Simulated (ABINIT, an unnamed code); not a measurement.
# MgH2O2 (C2): one GW calculation in two programs, part 2 of 2

Aim: repeat a many-body step on MgH2O2 (C2) in a second program.

ABINIT 10.8.3 and the unnamed code; LDA and many-body steps on it, plane waves. Known limits of the many-body steps: not at the basis limit; coarse k mesh.

So far. Step 3 (Screening, 4×4×2 mesh, 63 bands, screening to 141.5 eV): Local fields lower ε∞ by 8 %. On a Γ-centred mesh this coarse the value itself is usually too large, while a short band sum pulls it down. Step 4 (ABINIT, norm-conserving, Godby-Needs plasmon pole): The gap on the mesh goes from 3.97 eV to 6.88 eV, a correction of +2.91 eV.

## 6. ABINIT, norm-conserving, contour deformation

This step: G0W0 on LDA, plane waves, norm-conserving pseudopotentials.

Contents of run.abi:

```
acell 3*1.0 Angstrom
rprim 
  2.757685000000 -1.585117000000 0.000000000000
  2.757685000000 1.585117000000 0.000000000000
  -0.421957000000 0.000000000000 4.872083000000
ntypat 3
znucl 12 1 8
natom 5
typat 1 2 2 3 3
xred 
  0.969525000000 0.030475000000 -0.000000000000
  0.192992000000 0.412424000000 0.592471000000
  0.587576000000 0.807008000000 0.407529000000
  0.283862000000 0.341340000000 0.784642000000
  0.658660000000 0.716138000000 0.215358000000
pp_dirpath "pseudos"
pseudos "Mg.upf, H.upf, O.upf"
ecut 38
ngkpt 4 4 2
nshiftk 1
shiftk 0 0 0
kptopt 1
chksymbreak 0
istwfk *1
occopt 1
irdwfk 1
optdriver 4
nband 63
gwcalctyp 2
ecutsigx 38
symsigma 1
nkptgw 1
kptgw 
  0.0000000000 0.0000000000 0.0000000000
bdgw 
  11 14
ecuteps 5.2
irdscr 1
indata_prefix "in"
outdata_prefix "out"
tmpdata_prefix "tmp"
```

Run with:

```
OMP_NUM_THREADS=1 mpirun -n 4 abinit run.abi > log
```

Numbers of over 12 decimals in the logs are rounded to 6 here.

The log of the run:

```text
.Version 10.8.3 of ABINIT. v10.8.2 released Aug 2026.

 Symmetries : space group C2 (#  5); Bravais mC (1-face-center monocl.)
[... echo of the input left out ...]
== DATASET  1 ==================================================================
-   mpi_nproc: 4, omp_nthreads: 1 (-1 if OMP is not activated)

--- !DatasetInfo
iteration_state: {dtset: 1, }
dimensions: {natom: 5, nkpt: 14, mband: 63, nsppol: 1, nspinor: 1, nspden: 1, mpw: 3246, }
cutoff_energies: {ecut:  38.0, pawecutdg:  -1.0, }
electrons: {nelect:   2.40000000E+01, charge:   0.00000000E+00, occopt:   1.00000000E+00, tsmear:   1.00000000E-02, }

 SIGMA: Calculation of the GW corrections

 Based on a program developped by R.W. Godby, V. Olevano, G. Onida, and L. Reining.
 Incorporated in ABINIT by V. Olevano, G.-M. Rignanese, and M. Torrent.
.Using double precision arithmetic ; gwpc =  8

[... cell and pseudopotentials left out ...]
--------------------------------------------------------------------------------

 ==== K-mesh for the wavefunctions ====
 Number of points in the irreducible wedge :    14
[... list of points left out ...]
 Together with  2 symmetry operations and time-reversal symmetry
 yields    32 points in the full Brillouin Zone.

 ==== Q-mesh for screening function ====
 Number of points in the irreducible wedge :    14
[... list of points left out ...]
 Together with  2 symmetry operations and time-reversal symmetry
 yields    32 points in the full Brillouin Zone.

 vcoul_init : cutoff-mode = AUXILIARY_FUNCTION
 q-points for optical limit:   1
     1)      0.000010    0.000020    0.000030
 setmesh: FFT mesh size selected  =    36x   36x   54
          total number of points  =        69984

 Number of electrons calculated from density =   24.0000; Expected =   24.0000
[...]
number of symmetry operations                       2
 number of k-points in BZ                           32
 number of q-points in BZ                           32
 number of frequencies for dSigma/dE                 9
 frequency step for dSigma/dE [eV]                0.25
 number of omega for Sigma on real axis              0
 max omega for Sigma on real axis  [eV]           0.00
 zcut for avoiding poles [eV]                     0.10

 EPSILON^-1 parameters (SCR file):
 dimension of the eps^-1 matrix on file            157
 dimension of the eps^-1 matrix used               157
 number of plane-waves for wavefunctions          3215
 number of bands                                    63
 number of q-points in IBZ                          14
 number of frequencies                              24
 number of real frequencies                         16
 number of imag frequencies                          8

 matrix elements of self-energy operator (all in [eV])

 Perturbative Calculation

--- !SelfEnergy_ee
iteration_state: {dtset: 1, }
kpoint     : [   0.000,    0.000,    0.000, ]
spin       : 1
KS_gap     :    3.968
QP_gap     :    6.853
Delta_QP_KS:    2.885
data: !SigmaeeData |
     Band     E0 <VxcDFT>   SigX SigC(E0)      Z dSigC/dE  Sig(E)    E-E0       E
       11   0.244 -19.618 -25.623   4.315   0.782  -0.279 -20.939  -1.321  -1.077
       11   0.000   0.000   0.000   0.000   0.000   0.000   0.000   0.000   0.000
       12   0.279 -19.664 -25.588   4.271   0.782  -0.279 -20.956  -1.292  -1.013
[...]
14   8.714  -9.711  -4.378  -3.316   0.852  -0.173  -7.991   1.720  10.434
       14   0.000   0.000   0.000  -0.000   0.000   0.000  -0.000  -0.000  -0.000

== END DATASET(S) ==============================================================
================================================================================

 -outvars: echo values of variables after computation  --------
           etotal      0.0000000000E+00
            nband          63
             nkpt          14
          spgroup           5
 [... the other variables as echoed above ...]

 Calculation completed.
```

This step gave:

- G0W0 gap on the points computed: 6.853 eV
- starting gap on the mesh: 3.968 eV
- k of the valence top: 0, 0, 0
- k of the conduction bottom: 0, 0, 0
- Z at the valence top: 0.782
- Z at the conduction bottom: 0.846
- least direct G0W0 gap on the computed points: 6.853 eV

Against G0W0 in ABINIT (4×4×2 mesh, 63 bands, screening to 141.5 eV, Godby-Needs plasmon pole), the gap moves by −0.028 eV.

## 7. The unnamed code, norm-conserving, Godby-Needs plasmon pole

This step: unnamed code; G0W0 on LDA, plane waves, norm-conserving pseudopotentials.

Now the one-shot GW correction: screening in the RPA, then the self-energy of the levels asked for.

Contents of input.yaml:

```yaml
crystal:
  lattice:
    - [2.757685, -1.585117, 0.0]
    - [2.757685, 1.585117, 0.0]
    - [-0.421957, 0.0, 4.872083]
  atoms:
    - { symbol: Mg, position: [0.969525, 0.030475, 0.0] }
    - { symbol: H, position: [0.192992, 0.412424, 0.592471] }
    - { symbol: H, position: [0.587576, 0.807008, 0.407529] }
    - { symbol: O, position: [0.283862, 0.34134, 0.784642] }
    - { symbol: O, position: [0.65866, 0.716138, 0.215358] }
kpoints:
  mp_grid: { grid: [4, 4, 2] }
hamiltonian:
  xc: lda
  pseudopotentials: { kind: nc, accuracy: standard }
scf:
  occupations: { method: fixed }
gw:
  n_empty_bands: 51
  ecut_chi: 141.5
  qp_bands: [v2, c2]
  qp_kpoints: [[0.0, 0.0, 0.0]]
  screening: { model: godby_needs }
  pair_densities: pseudo
  plasmon_pole_fit_frequency: 27.8732
basis:
  ecutwfc: 1034.03
```

Run with:

```
dft run input.yaml --threads 4 --pin off --max-ram 5529MiB --backend cpu --events-out ev --progress --plain --runs-dir out
```

The log of the run:

```text
Warning: basis.ecutwfc = 1034.03 eV is below the records' recommended 1142.878222 eV, and the density's cutoff is lower with it unless basis.ecutrho_ratio is high enough to keep the records' density cutoff: compare with a run at a higher cutoff
Engine: dft, aarch64-unknown-linux-gnu
Pseudopotentials: kind: nc
Pseudopotential: Mg, nc, valence charge 10, recommended cutoff 1142.878222 eV (normal), Mg.nc.paw (PseudoDojo's, or run here from an input of PseudoDojo's; its table is named by hamiltonian.pseudopotentials.accuracy)
Pseudopotential: H, nc, valence charge 1, recommended cutoff 1006.821291 eV (normal), H.nc.paw (PseudoDojo's, or run here from an input of PseudoDojo's; its table is named by hamiltonian.pseudopotentials.accuracy)
Pseudopotential: O, nc, valence charge 6, recommended cutoff 1142.878222 eV (normal), O.nc.paw (PseudoDojo's, or run here from an input of PseudoDojo's; its table is named by hamiltonian.pseudopotentials.accuracy)
Functional definition: SPW92
  exchange = slater_x
  correlation = pw_c
Crystal: 5 atoms, lattice volume = 42.594 Å³
Basis set: ecut = 1034.03 eV, 3215 PW (Γ)
Bands: 17, of which v1, the nominal top of the filled ones, is band 12 counted from 1 (11 counted from 0)
Symmetry: 2 space group operations
Space group: C2 (ITA 5), of the structure as read, at distance tolerance 3.5e-5 Å
k-points: 14 of 32 (time reversal used)
Non-local potential: Mg, projectors of the file, l = 0: 2, l = 1: 2
Non-local potential: H, projectors of the file, l = 0: 2, l = 1: 1
Non-local potential: O, projectors of the file, l = 0: 2, l = 1: 2, l = 2: 1
Initial density: superposition of atomic densities (chi_scale 0.1, normalization cell, long waves kept (reshape's long-wave potential 0.11 eV rms))
Initial wavefunctions: pseudopotential atomic-orbital guess
Functional: x = slater, c = lda
SCF iter   1: F=—  HF=-2549.401335 eV  |F-HF|=—  |Δ(HF+E_count)|=         —  Δρ=1.14e-1  dr2=5.14e0  ethr=3.10e-3  ⟨swp⟩=5.2  Hψ=1113  notcnv=0  defer=37
preconditioner: auto → none  [insulator: Δε(μ)=5.234 eV  Ē_g=17.431 eV  n_scr=8 (ndim 8)  ℏωp=22.8 eV  f_vac=0.000  ε∞_Penn≈2.7]
SCF iter   2: F=—  HF=-2547.447898 eV  |F-HF|=—  |Δ(HF+E_count)|=    1.95e0  Δρ=5.82e-2  dr2=6.63e-1  ethr=3.10e-3  ⟨swp⟩=3.0  Hψ=604  notcnv=0  defer=41
SCF iter   3: F=—  HF=-2547.255934 eV  |F-HF|=—  |Δ(HF+E_count)|=   1.92e-1  Δρ=2.22e-2  dr2=1.26e-1  ethr=2.76e-3  ⟨swp⟩=2.2  Hψ=355  notcnv=0  defer=42
SCF iter   4: F=—  HF=-2547.221792 eV  |F-HF|=—  |Δ(HF+E_count)|=   3.41e-2  Δρ=7.86e-3  dr2=1.29e-2  ethr=5.24e-4  ⟨swp⟩=2.2  Hψ=385  notcnv=0  defer=42
SCF iter   5: F=—  HF=-2547.217719 eV  |F-HF|=—  |Δ(HF+E_count)|=   4.07e-3  Δρ=1.90e-3  dr2=4.84e-4  ethr=5.38e-5  ⟨swp⟩=2.6  Hψ=391  notcnv=0  defer=42
SCF iter   6: F=—  HF=-2547.217676 eV  |F-HF|=—  |Δ(HF+E_count)|=   4.24e-5  Δρ=2.49e-4  dr2=9.41e-6  ethr=2.01e-6  ⟨swp⟩=2.1  Hψ=316  notcnv=0  defer=42
SCF iter   7: F=-2547.217677 eV  HF=-2547.217677 eV  |F-HF|=5.99e-9  |Δ(HF+E_count)|=   1.21e-6  Δρ=1.85e-5  dr2=5.98e-8  ethr=4.17e-10  ⟨swp⟩=10.1  Hψ=1391  notcnv=0
SCF 1 converged in 7 iterations: F = -2547.217677 eV  dr2 = 5.98e-8
NSCF: frozen V_eff on 14 k-points
G₀W₀ screening: q 1/14
[... further progress lines ...]
NSCF: frozen V_eff on 1 k-points
NSCF: frozen V_eff on 1 k-points
[...]
SCF converged after 7 iterations
Free energy (F): -2547.217677 eV
Harris-Foulkes:  -2547.217677 eV  (|F-HF|=5.99e-9)
Internal energy: -2547.217677 eV  (E = F + TS)
E sigma→0 (E₀):  -2547.217677 eV
Fermi energy:    2.413064 eV
--- Per-component energies (eV) ---
  E_band       = -412.659765
  E_kinetic    = 1560.099993
  E_local      = -2653.816140  (includes V_loc(G=0)·N_el)
  E_nonlocal   = -649.290385
  E_hartree    = 943.323364
  E_xc         = -454.942535
  E_vxc        = -556.299573  (∫ρ·V_xc dr)
  E_ewald      = -1292.591974
  E_smearing   = -0.000000  (= −TS)
  E_closure    = -0.000000  (closes the sum)
  Σ components = -2547.217677   (vs F -2547.217677, Δ=0.00e0)
--- Band table (eV; the first three rows and the last of 14) ---
  k-point 0: bands = [... 8 lower, 1.8765, 1.9041, 2.3777, 2.4131, 6.3778, 10.8443, 14.0431, 17.0402, ... 1 higher]
  k-point 1: bands = [... 8 lower, 1.8918, 1.8921, 2.2215, 2.4000, 7.9847, 10.3234, 13.4859, 15.5602, ... 1 higher]
  k-point 2: bands = [... 8 lower, 0.6433, 1.1141, 1.5757, 2.2757, 8.2807, 12.3881, 13.9688, 14.5347, ... 1 higher]
  k-point 13: bands = [... 8 lower, 0.0471, 0.4519, 1.5082, 1.9191, 10.6132, 11.0592, 13.8901, 14.6810, ... 1 higher]
--- G₀W₀: ω_p = 27.8732 eV, 32 q-points, 51 empty bands' worth ---
  eigenvalues of the whole cell's RPA ε∞ on this k-mesh (on a slab, of 1 + 4πα/V) = 2.5356, 2.6241, 2.7083; static W/v taken at q = 0 is 0.382367
  GN-PPA: 221942/848385 pairs with Re ω̃² < 0 across q-mesh
    ik  band        ε_KS         Σx   Σc(E_QP)       V_xc       Z   E_QP_lin       E_QP  E_QP is
     0    11      2.3777   -25.7732     4.7478   -19.6169  0.8034     0.9566     0.9693  root
     0    12      2.4131   -25.7382     4.6933   -19.6625  0.8034     1.0182     1.0307  root
     0    13      6.3778    -6.7522    -3.2779   -11.5960  0.8597     7.9536     7.9437  root
     0    14     10.8443    -4.3828    -3.6399    -9.7118  0.8687    12.5441    12.5334  root
```

Run time: 4.8 s. Hardware: 4 threads; peak memory 0.51 GiB; 18 s of CPU time.

The column dr2 measures how far the density is from self-consistency, as an energy; F and HF (Harris–Foulkes) agree once it is small.

Numbers from this step:

| Item | Value |
| --- | --- |
| G0W0 gap on the points computed | 6.913 eV |
| starting gap on the mesh | 3.965 eV |
| Z at the valence top | 0.8034 |
| Z at the conduction bottom | 0.8597 |
| k of the valence top | 0, 0, 0 |
| k of the conduction bottom | 0, 0, 0 |
| gap by the linearised equation | 6.935 eV |

Against G0W0 in ABINIT (4×4×2 mesh, 63 bands, screening to 141.5 eV, Godby-Needs plasmon pole), the gap moves by +0.032 eV.

## 8. The unnamed code, PAW, contour deformation

This step: G0W0 on LDA, plane waves, PAW.

input.yaml, as its differences from that of step 7:

```diff
@@ -15,3 +15,2 @@
   xc: lda
-  pseudopotentials: { kind: nc, accuracy: standard }
 scf:
@@ -23,6 +22,2 @@
   qp_kpoints: [[0.0, 0.0, 0.0]]
-  screening: { model: godby_needs }
-  pair_densities: pseudo
-  plasmon_pole_fit_frequency: 27.8732
-basis:
-  ecutwfc: 1034.03
+  screening: { model: contour_deformation }
```

The log of the run:

```text
[...]
Crystal: 5 atoms, lattice volume = 42.594 Å³
Basis set: ecut = 420 eV, 843 PW (Γ)
Bands: 17, of which v1, the nominal top of the filled ones, is band 12 counted from 1 (11 counted from 0)
Symmetry: 2 space group operations
[...]
k-points: 14 of 32 (time reversal used)
[...]
SCF iter   1: F=—  HF=-3047.198024 eV  |F-HF|=—  |Δ(HF+E_count)|=         —  Δρ=1.45e-2  dr2=7.42e-2  ethr=1.77e-3  ⟨swp⟩=4.5  Hψ=1066  notcnv=0  defer=38
[...]
SCF iter   6: F=-3047.170971 eV  HF=-3047.170971 eV  |F-HF|=7.21e-9  |Δ(HF+E_count)|=   1.27e-6  Δρ=1.30e-5  dr2=3.45e-8  ethr=4.17e-10  ⟨swp⟩=7.1  Hψ=1034  notcnv=0
SCF 1 converged in 6 iterations: F = -3047.170971 eV  dr2 = 3.45e-8
[...]
NSCF: frozen V_eff on 14 k-points
G₀W₀ screening: q 1/14
[... further progress lines ...]
[...]
SCF converged after 6 iterations
Free energy (F): -3047.170971 eV
[...]
Internal energy: -3047.170971 eV  (E = F + TS)
E sigma→0 (E₀):  -3047.170971 eV
Fermi energy:    2.447162 eV
[...]
--- Band table (eV; the first three rows and the last of 14) ---
  k-point 0: bands = [... 8 lower, 1.9045, 1.9294, 2.4104, 2.4472, 6.4023, 10.8553, 14.0795, 17.0062, ... 1 higher]
  k-point 1: bands = [... 8 lower, 1.9178, 1.9206, 2.2538, 2.4324, 8.0365, 10.3214, 13.5101, 15.5556, ... 1 higher]
  k-point 2: bands = [... 8 lower, 0.6696, 1.1398, 1.6039, 2.3054, 8.3170, 12.4040, 13.9891, 14.5531, ... 1 higher]
  k-point 13: bands = [... 8 lower, 0.0717, 0.4820, 1.5378, 1.9475, 10.6607, 11.0873, 13.9091, 14.6685, ... 1 higher]
--- G₀W₀: contour deformation, 6 samples at zero and on the imaginary axis and 1 off it, 32 q-points, 51 empty bands' worth ---
[...]
0    11      2.4104   -26.6188     4.7122   -20.7511  0.7815     1.2374     1.2550  root
     0    12      2.4472   -26.5857     4.6530   -20.8032  0.7818     1.3011     1.3176  root
     0    13      6.4023    -7.4994    -3.3206   -12.4649  0.8469     8.0725     8.0471  root
     0    14     10.8553    -4.7679    -3.6690   -10.0898  0.8537    12.5369    12.5080  root
```

Run time: 3 s. Hardware: 4 threads; peak memory 0.39 GiB.

This step gave:

- G0W0 gap on the points computed: 6.729 eV
- starting gap on the mesh: 3.955 eV
- Z at the valence top: 0.7818
- Z at the conduction bottom: 0.8469
- k of the valence top: 0, 0, 0
- k of the conduction bottom: 0, 0, 0
- gap by the linearised equation: 6.771 eV

Against G0W0 in ABINIT (4×4×2 mesh, 63 bands, screening to 141.5 eV, contour deformation), the gap moves by −0.124 eV.

## 9. The unnamed code, norm-conserving, contour deformation

This step: G0W0 on LDA, plane waves, norm-conserving pseudopotentials.

input.yaml, as its differences from that of step 8:

```diff
@@ -15,2 +15,3 @@
   xc: lda
+  pseudopotentials: { kind: nc, accuracy: standard }
 scf:
@@ -23 +24,4 @@
   screening: { model: contour_deformation }
+  pair_densities: pseudo
+basis:
+  ecutwfc: 1034.03
```

The log of the run:

```text
[...]
Crystal: 5 atoms, lattice volume = 42.594 Å³
Basis set: ecut = 1034.03 eV, 3215 PW (Γ)
Bands: 17, of which v1, the nominal top of the filled ones, is band 12 counted from 1 (11 counted from 0)
Symmetry: 2 space group operations
[...]
k-points: 14 of 32 (time reversal used)
[...]
k-point 13: bands = [... 8 lower, 0.0471, 0.4519, 1.5082, 1.9191, 10.6132, 11.0592, 13.8901, 14.6810, ... 1 higher]
[...]
0    11      2.3777   -25.7732     4.7734   -19.6169  0.7825     0.9690     0.9949  root
     0    12      2.4131   -25.7382     4.7166   -19.6625  0.7828     1.0293     1.0541  root
     0    13      6.3778    -6.7522    -3.2996   -11.5960  0.8465     7.9439     7.9220  root
     0    14     10.8443    -4.3828    -3.6720    -9.7118  0.8540    12.5302    12.5013  root
[key lines of the parts left out:]
SCF converged after 7 iterations
Free energy (F): -2547.217677 eV
Fermi energy:    2.413064 eV
```

The job ended after 5.9 s (4 threads; peak memory 0.51 GiB).

This step gave:

| Item | Value |
| --- | --- |
| G0W0 gap on the points computed | 6.868 eV |
| starting gap on the mesh | 3.965 eV |
| k of the valence top | 0, 0, 0 |
| k of the conduction bottom | 0, 0, 0 |
| gap by the linearised equation | 6.915 eV |

Against G0W0 in ABINIT (4×4×2 mesh, 63 bands, screening to 141.5 eV, contour deformation), the gap moves by +0.015 eV.

## 10. The runs together

Times are wall times on the hardware named with each run, good to a factor of about two.

```csv
run,mesh,bands,screening cutoff (eV),DFT gap (eV),gap on the mesh (eV),direct (eV),ε∞ used,time
"ABINIT, norm-conserving, Godby-Needs plasmon pole",4×4×2,63,141.5,3.968,6.881,6.881,2.60,-
"ABINIT, norm-conserving, contour deformation",4×4×2,63,141.5,3.968,6.853,6.853,2.61,-
"unnamed code, norm-conserving, Godby-Needs plasmon pole",4×4×2,63,141.5,3.965,6.913,-,2.62,4.8 s
"unnamed code, PAW, contour deformation",4×4×2,63,141.5,3.955,6.729,-,2.63,3 s
"unnamed code, norm-conserving, contour deformation",4×4×2,63,141.5,3.965,6.868,-,2.62,5.9 s
```

## 11. Results

```
ABINIT, norm-conserving, Godby-Needs plasmon pole : 6.881 eV
ABINIT, norm-conserving, contour deformation      : 6.853 eV
unnamed code, norm-conserving, Godby-Needs plasmon pole : 6.913 eV
unnamed code, PAW, contour deformation                  : 6.729 eV
unnamed code, norm-conserving, contour deformation      : 6.868 eV
known limits                                      : not at the basis limit; coarse k mesh
```

unnamed code, norm-conserving, Godby-Needs plasmon pole lies +0.032 eV from ABINIT, norm-conserving, Godby-Needs plasmon pole; the starts differ by −0.003 eV and the shifts by +0.035 eV. The unnamed code solves the quasiparticle equation for its root while ABINIT linearises it; linearised, the unnamed code gives 6.935 eV, +0.054 eV from ABINIT. The unnamed code, PAW, contour deformation lies −0.124 eV from ABINIT, norm-conserving, contour deformation; the starts differ by −0.013 eV and the shifts by −0.111 eV. The unnamed code solves the quasiparticle equation for its root while ABINIT linearises it; linearised, the unnamed code gives 6.771 eV, −0.082 eV from ABINIT. The unnamed code, norm-conserving, contour deformation lies +0.015 eV from ABINIT, norm-conserving, contour deformation; the starts differ by −0.003 eV and the shifts by +0.018 eV. The unnamed code solves the quasiparticle equation for its root while ABINIT linearises it; linearised, the unnamed code gives 6.915 eV, +0.062 eV from ABINIT. Rows with PAW differ in potentials and in the treatment of core-valence exchange; only pairs with norm-conserving files and the same frequency model test the programs themselves. The unnamed code builds its density on the GW mesh itself and its time holds the whole chain; ABINIT read a density from a denser mesh. Bands and cutoff are finite, so the gap is not at the basis limit. The miss can reach some tenths of an eV and take either sign; the mesh is an error of its own. In the G0W0 runs levels were corrected at 1 k point alone, so a gap called «on the mesh» is the least over those, and an edge elsewhere would be missed. The 4×4×2 mesh is coarse for this cell (its supercell is 10 Å along the shortest edge). The RPA ε∞ on it, from the LDA start, is 2.54, 2.62 and 2.71; such meshes misread the long-range screening, most where the gap is narrow.

[Paths, hosts, dates, memory and timing lines, banners, echoed tables and standing remarks are left out of the program output.]

[Logs are printed without paths, hosts, clocks, repeated set-up lines and the standing remarks that a program may print on its own settings, such as how far it seeks lower states.]

[Runs of the session that timed out or met a known fault of the program may be left out.]

[Hosts, paths, dates, database ids (printed as entryN), source tags and the programs' standing remarks are cut or masked in the printed files.]

[G0W0 gaps are taken among the corrected bands and points alone; a level outside them can change the order at an edge.]

[Where the unnamed code stands beside ABINIT at settings called matched, ABINIT's density can come from a denser mesh and the files from another edition; pairs whose starting gaps differed by over 0.03 eV were left out, so agreement reads better than it is.]
